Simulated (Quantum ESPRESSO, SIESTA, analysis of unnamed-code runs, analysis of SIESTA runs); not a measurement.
# ZrO2 (P2_1/c):Ta_Zr, a ladder of methods on one cell (SIESTA), part 2 of 3

Question: at which Fermi levels does Ta_Zr in ZrO2 (P2_1/c) change its charge, and how much of the answer depends on the k-points? The model is a cell of 96 host atoms with 1 Zr taken out and 1 Ta put in.

SIESTA 5.4.2; SIESTA numerical-orbital DFT, PBEsol, DZP basis, PseudoDojo 0.4.1 potentials converted to PSML; charged supercells in a uniform background, point-charge correction with alignment at far sites.

So far. Step 2 (Band edges): The gap at this level is 3.29 eV.

**3. Relaxing each charge state**

Level of this step: SIESTA numerical-orbital DFT, PBEsol, DZP basis, PseudoDojo 0.4.1 potentials converted to PSML; relaxation of all atoms of a defect supercell (SIESTA).

Each state starts from the atoms near the defect displaced at random, so that no symmetry of the ideal site is imposed. An odd electron count needs spin polarisation, and the total moment is held fixed to keep the state apart from its neighbours in spin. Charge 0 is shown in full.

File defect.fdf:

```
SystemName                      Zr31TaO64
SystemLabel                     defect
NumberOfSpecies                 3
NumberOfAtoms                   96
%block ChemicalSpeciesLabel
  1   40 Zr
  2    8 O
  3   73 Ta
%endblock ChemicalSpeciesLabel
LatticeConstant                 1.0 Ang
%block LatticeVectors
    10.318322000    -0.000002000     0.001048000
    -0.000002000    10.502016000     0.000004000
    -1.748416000     0.000004000    10.455782000
%endblock LatticeVectors
AtomicCoordinatesFormat         Fractional
%block AtomicCoordinatesAndAtomicSpecies
     0.365710415     0.477245752     0.395836492  1
     0.361051068     0.271246601     0.145079109  1
[... 7 atom lines left out ...]
     0.223801471     0.370988721     0.491340674  2
     0.465258564     0.323501711     0.334065753  2
[... 1 atom line left out ...]
     0.361050683     0.478754474     0.895079460  1
     0.362955584     0.273627875     0.641732564  1
[... 8 atom lines left out ...]
     0.461964005     0.331932659     0.831297305  2
     0.463962032     0.425302996     0.579286837  2
[... 4 atom lines left out ...]
     0.037384481     0.577407367     0.417273095  2
[... 3 atom lines left out ...]
     0.276198149     0.620988724     0.258659377  2
[... 1 atom line left out ...]
     0.459733608     0.828234363     0.328533397  2
[... 2 atom lines left out ...]
     0.362315752     0.775509075     0.646996842  1
[... 2 atom lines left out ...]
     0.037384481     0.577407367     0.917273095  2
     0.033159179     0.675007050     0.666325773  2
     0.271998695     0.628690527     0.510412652  2
[... 1 atom line left out ...]
     0.278258998     0.623646189     0.755613523  2
[... 1 atom line left out ...]
     0.462615289     0.827407194     0.832726798  2
     0.462615115     0.922593109     0.582726810  2
     0.858858936     0.478086071     0.398896766  1
[... 1 atom line left out ...]
     0.634112794     0.228064764     0.353669273  1
[... 4 atom lines left out ...]
     0.723740688     0.378427355     0.246011513  2
[... 1 atom line left out ...]
     0.724065251     0.368161425     0.487596616  2
[... 2 atom lines left out ...]
     0.859403786     0.478679993     0.899258288  1
     0.856260569     0.271541930     0.645315276  1
     0.637543269     0.224902850     0.857118905  1
[... 2 atom lines left out ...]
     0.539106513     0.168855137     0.665141232  2
     0.776198255     0.129011565     0.508659422  2
     0.719685720     0.379876243     0.738251443  2
     0.776198149     0.120988724     0.758659377  2
     0.723092370     0.367380196     0.988226421  2
     0.966645102     0.328775244     0.831040493  2
     0.967235654     0.421397125     0.582388541  2
[... 2 atom lines left out ...]
     0.640230618     0.730722094     0.351012179  1
[... 1 atom line left out ...]
     0.542034050     0.577405062     0.416495491  2
     0.537384598     0.672593282     0.167273106  2
     0.778682440     0.626309928     0.005992849  2
[... 1 atom line left out ...]
     0.775103282     0.624973941     0.260840454  2
     0.720167021     0.867999295     0.491898199  2
[... 3 atom lines left out ...]
     0.858244281     0.775040320     0.643701340  1
     0.642138543     0.730298873     0.858676784  1
     0.637946584     0.525193655     0.602304029  3
     0.533187487     0.577182930     0.919041436  2
     0.537754509     0.673778527     0.671886688  2
     0.780504218     0.627946764     0.507339138  2
     0.724179718     0.874270359     0.741171888  2
     0.773413992     0.624705229     0.759456048  2
[... 2 atom lines left out ...]
     0.962615115     0.922593109     0.582726810  2
%endblock AtomicCoordinatesAndAtomicSpecies
%block kgrid.MonkhorstPack
    1   0   0  0.25
    0   1   0  0.25
    0   0   1  0.25
%endblock kgrid.MonkhorstPack
XC.Functional                   GGA
XC.Authors                      PBEsol
PAO.BasisSize                   DZP
PAO.EnergyShift                 0.005 Ry
Mesh.Cutoff                     300 Ry
Spin                            polarized
%block DM.InitSpin
    24   0.200
    68   0.200
    77   0.200
    88   0.200
    90   0.200
%endblock DM.InitSpin
Spin.Fix                        true
Spin.Total                      1.0
OccupationFunction              FD
ElectronicTemperature           0.01 eV
MaxSCFIterations                150
SCF.MustConverge                true
SCF.Mixer.Method                Pulay
SCF.Mixer.Weight                0.1
SCF.Mixer.History               10
SCF.DM.Tolerance                3.0e-4
SCF.H.Tolerance                 3.0e-3 eV
WriteForces                     true
Charge.Mulliken                 end
SaveRho                         true
SaveElectrostaticPotential      true
Charge.Hirshfeld                end
Charge.Voronoi                  end
MD.TypeOfRun                    Broyden
MD.Steps                        90
MD.MaxForceTol                  0.04 eV/Ang
MD.MaxDispl                     0.15 Ang
WriteCoorStep                   true
AtomCoorFormatOut               Fractional
```

Started as:

```sh
OMP_NUM_THREADS=1 mpirun -n 4 siesta defect.fdf > defect.out
```

Log:

```text
Version         : 5.4.2

                           ***********************
                           *  WELCOME TO SIESTA  *
                           ***********************

[...]
reinit: Reading from file defect.fdf

reinit: -----------------------------------------------------------------------
reinit: System Name: Zr31TaO64
reinit: -----------------------------------------------------------------------
reinit: System Label: defect
reinit: -----------------------------------------------------------------------

[...]
initatom: Reading input for the pseudopotentials and atomic orbitals ----------
Species number:   1 Atomic number:   40 Label: Zr
Species number:   2 Atomic number:    8 Label: O
Species number:   3 Atomic number:   73 Label: Ta

[... pseudopotential checks and orbital generation ...]

prinput: Basis input

PAO.BasisType split

%block ChemicalSpeciesLabel
    1   40 Zr                      # Species index, atomic number, species label
    2    8 O                       # Species index, atomic number, species label
    3   73 Ta                      # Species index, atomic number, species label
%endblock ChemicalSpeciesLabel

%block PAO.Basis                 # Define Basis set
# WARNING: This information might be incomplete!
Zr                    5                    # Species label, number of l-shells
 n=4   0   1                         # n, l, Nzeta
   3.360
   1.000
 n=5   0   2                         # n, l, Nzeta
   8.496      6.198
   1.000      1.000
 n=4   1   1                         # n, l, Nzeta
   3.882
   1.000
 n=5   1   1                         # n, l, Nzeta
   8.496
   1.000
 n=4   2   2                         # n, l, Nzeta
   6.844      4.603
   1.000      1.000
O                     2                    # Species label, number of l-shells
 n=2   0   2                         # n, l, Nzeta
   3.812      2.360
   1.000      1.000
 n=2   1   2 P   1                   # n, l, Nzeta, Polarization, NzetaPol
   4.715      2.899
   1.000      1.000
Ta                    5                    # Species label, number of l-shells
 n=5   0   1                         # n, l, Nzeta
   3.021
   1.000
 n=6   0   2                         # n, l, Nzeta
   7.282      5.196
   1.000      1.000
 n=5   1   1                         # n, l, Nzeta
   3.626
   1.000
 n=6   1   1                         # n, l, Nzeta
   7.282
   1.000
 n=5   2   2                         # n, l, Nzeta
[...]
%endblock PAO.Basis

prinput: ----------------------------------------------------------------------

coor:   Atomic-coordinates input format  =     Fractional

[...]
siesta: System type = bulk

initatomlists: Number of atoms, orbitals, and projectors:     96  1440  1422

[... echo of the settings ...]

siesta: k-grid: Number of k-points = 1
siesta: k-points from Monkhorst-Pack grid
siesta: k-cutoff (effective) =     5.159 Ang
siesta: k-point supercell and displacements
siesta: k-grid:     1     0     0      0.250
siesta: k-grid:     0     1     0      0.250
siesta: k-grid:     0     0     1      0.250

diag: Algorithm                                     = D&C
diag: Absolute tolerance                            =  0.100E-15
diag: Orthogonalization factor                      =  0.100E-05

superc: Internal auxiliary supercell:     3 x     3 x     3  =      27
superc: Number of atoms, orbitals, and projectors:   2592  38880  38394

                     ====================================
                        Begin Broyden opt. move =      0
                     ====================================

[...]
superc: Internal auxiliary supercell:     3 x     3 x     3  =      27
superc: Number of atoms, orbitals, and projectors:   2592  38880  38394

outcell: Unit cell vectors (Ang):
       10.318322   -0.000002    0.001048
       -0.000002   10.502016    0.000004
       -1.748416    0.000004   10.455782

outcell: Cell vector modules (Ang)   :   10.318322   10.502016   10.600959
outcell: Cell angles (23,13,12) (deg):     90.0000     99.4873     90.0000
outcell: Cell volume (Ang**3)        :   1133.0411
[...]
Initializing Density Matrix...

[...]
DM filled with atomic data (user-defined):

InitMesh: MESH = 108 x 120 x 120 = 1555200
InitMesh: Mesh cutoff (required, used) =   300.000   311.239 Ry
[...]
iscf     Eharris(eV)        E_KS(eV)     FreeEng(eV)     dDmax     Ef_up Ef_dn(eV) dHmax(eV)
   scf:    1   -72547.831239   -73109.277103   -73109.279547  0.889376 -3.527967 -9.741367 25.081078
[...]
scf:    2   -73295.364454   -73207.965397   -73207.971374  0.067698 -3.693379 -9.055904 18.511475
[...]
scf:    3   -73313.260941   -73309.513903   -73309.513905  0.495551 -5.493676 -7.075286 11.020745
[...]
scf:    4   -73313.134151   -73311.487978   -73311.487981  0.024669 -5.254975 -7.183865  8.730056
[...]
scf:    5   -73313.850471   -73314.398472   -73314.398592  0.126388 -4.372757 -7.314240  2.295964
[...]
scf:    6   -73314.767955   -73314.692517   -73314.692547  0.063700 -4.440903 -7.369679  0.724908
[...]
scf:    7   -73314.925418   -73314.828564   -73314.828610  0.022269 -4.468002 -7.416090  1.087031
[...]
scf:    8   -73314.817071   -73314.865759   -73314.865779  0.032856 -4.600078 -7.407297  0.912648
[...]
scf:    4   -73315.847165   -73315.847151   -73315.847304  0.000209 -4.395561 -7.532880  0.004850
[...]
scf:    5   -73315.847163   -73315.847158   -73315.847310  0.000180 -4.395673 -7.533230  0.003990
[...]
scf:    6   -73315.847159   -73315.847159   -73315.847312  0.000200 -4.395561 -7.532860  0.003142
[...]
scf:    7   -73315.847161   -73315.847160   -73315.847313  0.000062 -4.395608 -7.533010  0.000621
     spin moment: {S} , |S| = {        0.0        0.0    1.00000 }     1.00000

SCF Convergence by DM+H criterion
[...]
SCF cycle converged after 7 iterations

[...]
siesta: E_KS(eV) =           -73315.8472

siesta: Atomic forces (eV/Ang):
     1   -0.001222   -0.010683    0.005571
     2   -0.001362    0.003018   -0.008428
     3    0.007714   -0.005140   -0.003331
     4    0.002548   -0.001521   -0.002568
     5    0.015322    0.001300   -0.005875
     6    0.009765    0.003468   -0.005595
     7   -0.008340    0.003592   -0.006952
     8    0.003961    0.000839    0.003346
     9    0.010876    0.003941   -0.000609
    10    0.000134   -0.012958    0.004136
[...]
92    0.004087   -0.005051   -0.013641
    93    0.002384   -0.000826   -0.001170
    94   -0.009475    0.012650   -0.009382
    95   -0.012971   -0.012544    0.012429
    96    0.000179    0.014346    0.005017
   Tot   -0.000493    0.000955    0.010401
   Max    0.034260
   Res    0.008826    sqrt( Sum f_i^2 / 3N )
   Max    0.034260    constrained

Stress tensor Voigt[x,y,z,yz,xz,xy] (kbar):        6.85        7.25        5.12       -0.56        2.58       -1.46
[...]
outcoor: Relaxed atomic coordinates (fractional):
    0.36138985    0.47887608    0.39530153   1       1  Zr
    0.36089995    0.27119018    0.14477008   1       2  Zr
    0.13942530    0.22900597    0.35506340   1       3  Zr
    0.13897975    0.02147580    0.10467824   1       4  Zr
    0.03788343    0.07709454    0.41699906   2       5  O
    0.03766322    0.17282694    0.16733134   2       6  O
    0.27602522    0.12907253    0.00794313   2       7  O
    0.22394926    0.37907319    0.24132103   2       8  O
    0.27628719    0.12102959    0.25838750   2       9  O
    0.22747286    0.37226794    0.49153838   2      10  O
    0.46253772    0.32788551    0.33291455   2      11  O
    0.46248754    0.42249758    0.08269300   2      12  O
    0.36065270    0.47890412    0.89478490   1      13  Zr
    0.36259471    0.27294791    0.64526286   1      14  Zr
    0.13816035    0.22908798    0.85377865   1      15  Zr
    0.13890297    0.02241777    0.60502994   1      16  Zr
    0.03707176    0.07749955    0.91690030   2      17  O
    0.03600276    0.17318015    0.66675792   2      18  O
[...]
0.36077362    0.97880748    0.39529772   1      25  Zr
    0.36085919    0.77121503    0.14491670   1      26  Zr
[...]
0.63966124    0.72966660    0.35510726   1      75  Zr
    0.63899704    0.52112137    0.10517643   1      76  Zr
[...]
0.86059419    0.97919037    0.89497959   1      85  Zr
    0.86123780    0.77196370    0.64504569   1      86  Zr
    0.63904585    0.72857361    0.85575855   1      87  Zr
    0.63895432    0.52359164    0.60321214   3      88  Ta
[...]
0.72306079    0.87876179    0.74128682   2      92  O
    0.77151984    0.61919953    0.75523153   2      93  O
    0.72378690    0.87077189    0.99173964   2      94  O
    0.96137157    0.82669576    0.83263941   2      95  O
    0.96226685    0.92336414    0.58302599   2      96  O

[...]
siesta: Final energy (eV):
siesta:  Band Struct. =  -17138.130374
siesta:       Kinetic =   31865.946498
siesta:       Hartree =   13209.652616
[...]
siesta:         Exch. =  -14795.330084
siesta:         Corr. =   -1215.157293
[...]
siesta:   Exch.-corr. =  -16010.487377
siesta:  Ion-electron =  -60027.593169
siesta:       Ion-ion =  -42353.365728
[...]
siesta:         Total =  -73315.847160
siesta:      Fermi_up =      -4.395608
siesta:      Fermi_dn =      -7.533010

siesta: Stress tensor (static) (eV/Ang**3):
siesta:     0.004276   -0.000913    0.001612
siesta:    -0.000913    0.004527   -0.000352
siesta:     0.001612   -0.000352    0.003197

siesta: Cell volume =       1133.041059 Ang**3

siesta: Pressure (static):
siesta:                Solid            Molecule  Units
siesta:          -0.00004357         -0.00004313  Ry/Bohr**3
siesta:          -0.00400005         -0.00395978  eV/Ang**3
siesta:          -6.40878192         -6.34425932  kBar

[...]
mulliken: Qtot =      385.000

[...]
mulliken: Qtot =      384.000

Mulliken Atomic Populations:
Atom #   charge [q] valence [e]      Sz [e]  Species
     1     1.517092   10.482908    0.022086  Zr
     2     1.521999   10.478001    0.003280  Zr
     3     1.521299   10.478701    0.012570  Zr
     4     1.521507   10.478493    0.001458  Zr
     5    -0.706378    6.706378    0.000144  O
     6    -0.706027    6.706027   -0.000250  O
     7    -0.814490    6.814490   -0.000003  O
     8    -0.814924    6.814924   -0.000052  O
     9    -0.815140    6.815140   -0.000095  O
    10    -0.819015    6.819015    0.001575  O
    11    -0.704878    6.704878   -0.001055  O
    12    -0.706337    6.706337   -0.000269  O
    13     1.520489   10.479511    0.009586  Zr
    14     1.502283   10.497717    0.070303  Zr
    15     1.520712   10.479288    0.015751  Zr
    16     1.516468   10.483532    0.014854  Zr
    17    -0.706768    6.706768   -0.000185  O
    18    -0.704440    6.704440   -0.001722  O
[...]
25     1.519397   10.480603    0.014460  Zr
    26     1.519443   10.480557    0.003689  Zr
[...]
75     1.524617   10.475383    0.037781  Zr
    76     1.519507   10.480493    0.003513  Zr
[...]
85     1.522279   10.477721    0.007162  Zr
    86     1.524915   10.475085    0.009667  Zr
    87     1.518147   10.481853    0.027238  Zr
    88     1.602611   11.397389    0.445552  Ta
[...]
92    -0.814979    6.814979   -0.001337  O
    93    -0.814751    6.814751   -0.000838  O
    94    -0.814957    6.814957    0.000626  O
    95    -0.708870    6.708870   -0.000423  O
    96    -0.705591    6.705591   -0.000034  O
 Total    -0.000000                1.000000

[...]
Job completed
```

The steps and moves of this run count from the displaced start.

The steps of the relaxation:

```csv
step,energy less that of the first step (eV),largest force (eV/Å)
0,0.0000,1.6834
1,-0.6175,0.9326
2,-0.7889,0.5217
3,-0.8770,0.2623
4,-0.9076,0.1705
5,-0.9256,0.1078
6,-0.9347,0.0734
7,-0.9390,0.0560
8,-0.9414,0.0474
```

The atoms that moved most (Å):

```csv
atom,dx,dy,dz,length
O90,0.014,-0.087,-0.061,0.107
O58,-0.055,0.066,0.052,0.101
O24,0.062,-0.020,0.049,0.081
O77,0.003,-0.036,0.071,0.080
O93,-0.012,-0.058,-0.044,0.074
O71,-0.069,-0.008,0.002,0.069
O43,0.065,0.003,-0.023,0.069
O91,-0.055,-0.017,0.033,0.066
```

Neighbours of Ta88 at the end:

```csv
atom,distance (Å)
O90,1.994
O24,2.011
O77,2.066
O68,2.111
O91,2.140
O93,2.179
O58,2.200
Zr1,3.347
```

Energies on the run's own zero. States near gap, by row:

```csv
spin,k,band,energy (eV),filled by count
up,0,381,-8.104,1
up,0,382,-8.017,1
up,0,383,-7.884,1
up,0,384,-7.845,1
up,0,385,-4.465,1
up,0,386,-4.326,0
up,0,387,-4.181,0
up,0,388,-4.095,0
up,0,389,-3.99,0
down,0,380,-8.142,1
down,0,381,-8.102,1
down,0,382,-8.016,1
down,0,383,-7.883,1
down,0,384,-7.844,1
down,0,385,-4.326,0
down,0,386,-4.228,0
down,0,387,-4.106,0
down,0,388,-4.026,0
```

The states that were run, at one point at (¼, ¼, ¼), on 4 MPI ranks of Arm Neoverse N1, shared host:

```csv
charge,moment (μB),outcome,structures computed,largest displacement of a host atom from its site (Å),lowest empty less highest filled level (eV)
+1,0,converged,9,0.11,3.40
−1,0,converged,9,0.10,0.10
0,1,converged,9,0.09,0.14
```

Against the host's sites the lattice moves most at charge +1 (0.11 Å); the smallest move among the states is 0.09 Å.

**4. Corrections and levels**

A charged cell interacts with its images and the background. The point-charge term, screened by the static dielectric constant, takes that out, and the potential far from the defect is aligned with the host's. Chemical potentials: O (O2 molecule), Ta (bcc) and Zr (hcp), run alike.

By state, in eV; the first energy still holds the atoms taken out or put in:

```csv
charge,moment (μB),"energy over the host, electrons at the valence top",point-charge term,potential shift at far sites,its spread,correction
−1,0,-387.618,0.096,0.120,0.020,-0.024
0,1,-391.070,0.000,-,-,0.000
+1,0,-394.404,0.096,0.042,0.017,0.139
```

Potentials at atomic sites for charge −1, some of the atoms; distances and the model charge refer to the site on which the defect was built:

```csv
atom,distance from that site (Å),potential less the host's (eV),point-charge model (eV)
O24,1.993,-0.053,0.192
Zr62,3.432,0.133,0.040
O43,3.855,0.044,0.027
O81,4.280,0.073,-0.015
O47,4.556,-0.006,-0.015
O20,4.985,0.108,-0.005
O8,5.476,0.055,-0.033
Zr25,5.843,0.111,-0.029
O21,6.023,0.099,-0.030
O22,6.590,0.088,-0.039
O46,7.381,0.078,-0.049
```

Over the charge states the far sites scatter by a standard deviation of up to 0.02 eV about the model once its mean shift is taken off, which is the uncertainty of the alignment.

Limit set by the element alone; other compounds of these elements are not counted. Chemical potentials from the elements' reference states: O 0.00 eV, Zr -10.75 eV, Ta 0.00 eV. Formation energy by charge state (O-rich; gap 3.29 eV):

```csv
charge,at valence top (eV),at conduction bottom (eV),correction included (eV)
+1,-10.94,-7.66,0.14
0,-7.75,-7.75,0.00
−1,-4.32,-7.61,-0.02
```

| Fermi level (eV) | lowest formation energy (eV) |
| --- | --- |
| 0.00 | -10.94 |
| 0.30 | -10.65 |
| 0.60 | -10.35 |
| 0.90 | -10.05 |
| 1.19 | -9.75 |
| 1.49 | -9.45 |
| 1.79 | -9.15 |
| 2.09 | -8.85 |
| 2.39 | -8.55 |
| 2.69 | -8.25 |
| 2.99 | -7.96 |
| 3.29 | -7.75 |

Limit set by the element alone; other compounds of these elements are not counted. Chemical potentials from the elements' reference states: Zr 0.00 eV, O -5.38 eV, Ta 0.00 eV. Formation energy by charge state (Zr-rich; gap 3.29 eV):

```csv
charge,at valence top (eV),at conduction bottom (eV),correction included (eV)
+1,-0.19,3.09,0.14
0,3.00,3.00,0.00
−1,6.43,3.15,-0.02
```

(Fermi level (eV), lowest formation energy (eV)): (0.00, -0.19), (0.30, 0.11), (0.60, 0.40), (0.90, 0.70), (1.19, 1.00), (1.49, 1.30), (1.79, 1.60), (2.09, 1.90), (2.39, 2.20), (2.69, 2.50), (2.99, 2.80), (3.29, 3.00)

So at this level: (+1/0) at 3.20 eV (3.33 without the correction) and (0/−1) at 3.43 eV (3.45 without the correction), in a gap of 3.29 eV. (0/−1) lies outside the gap, so the charge beyond is not the lowest at any Fermi level in the gap, within the error of the correction. Before or after the correction (+1/0) lies near a band edge or past it: the carrier may then sit in a band, where the correction doesn't apply, so this need not be the level of a bound state.

(Continued in part 3 of 3.)

[Logs are printed without paths, hosts, clocks, repeated set-up lines and the standing remarks that a program may print on its own settings, such as how far it seeks lower states.]

[Hosts, paths, dates, database ids (printed as entryN), source tags and the programs' standing remarks are cut or masked in the printed files.]

[For some hosts the program warned that the k-mesh of the response run may be too coarse for force constants and the static dielectric constant; such warnings are not shown here.]

[Charge tables in the logs are Mulliken or Hirshfeld populations, whose sizes and signs can differ; where basis functions stand at a vacancy, SIESTA counts their charge against the missing atom's valence.]

[In relaxation paths of CP2K, step 0 can be the structure after the first move, since the trajectory file begins there, and the last row can be the final structure solved once more.]

[This study's Quantum ESPRESSO runs used version 7.5.]
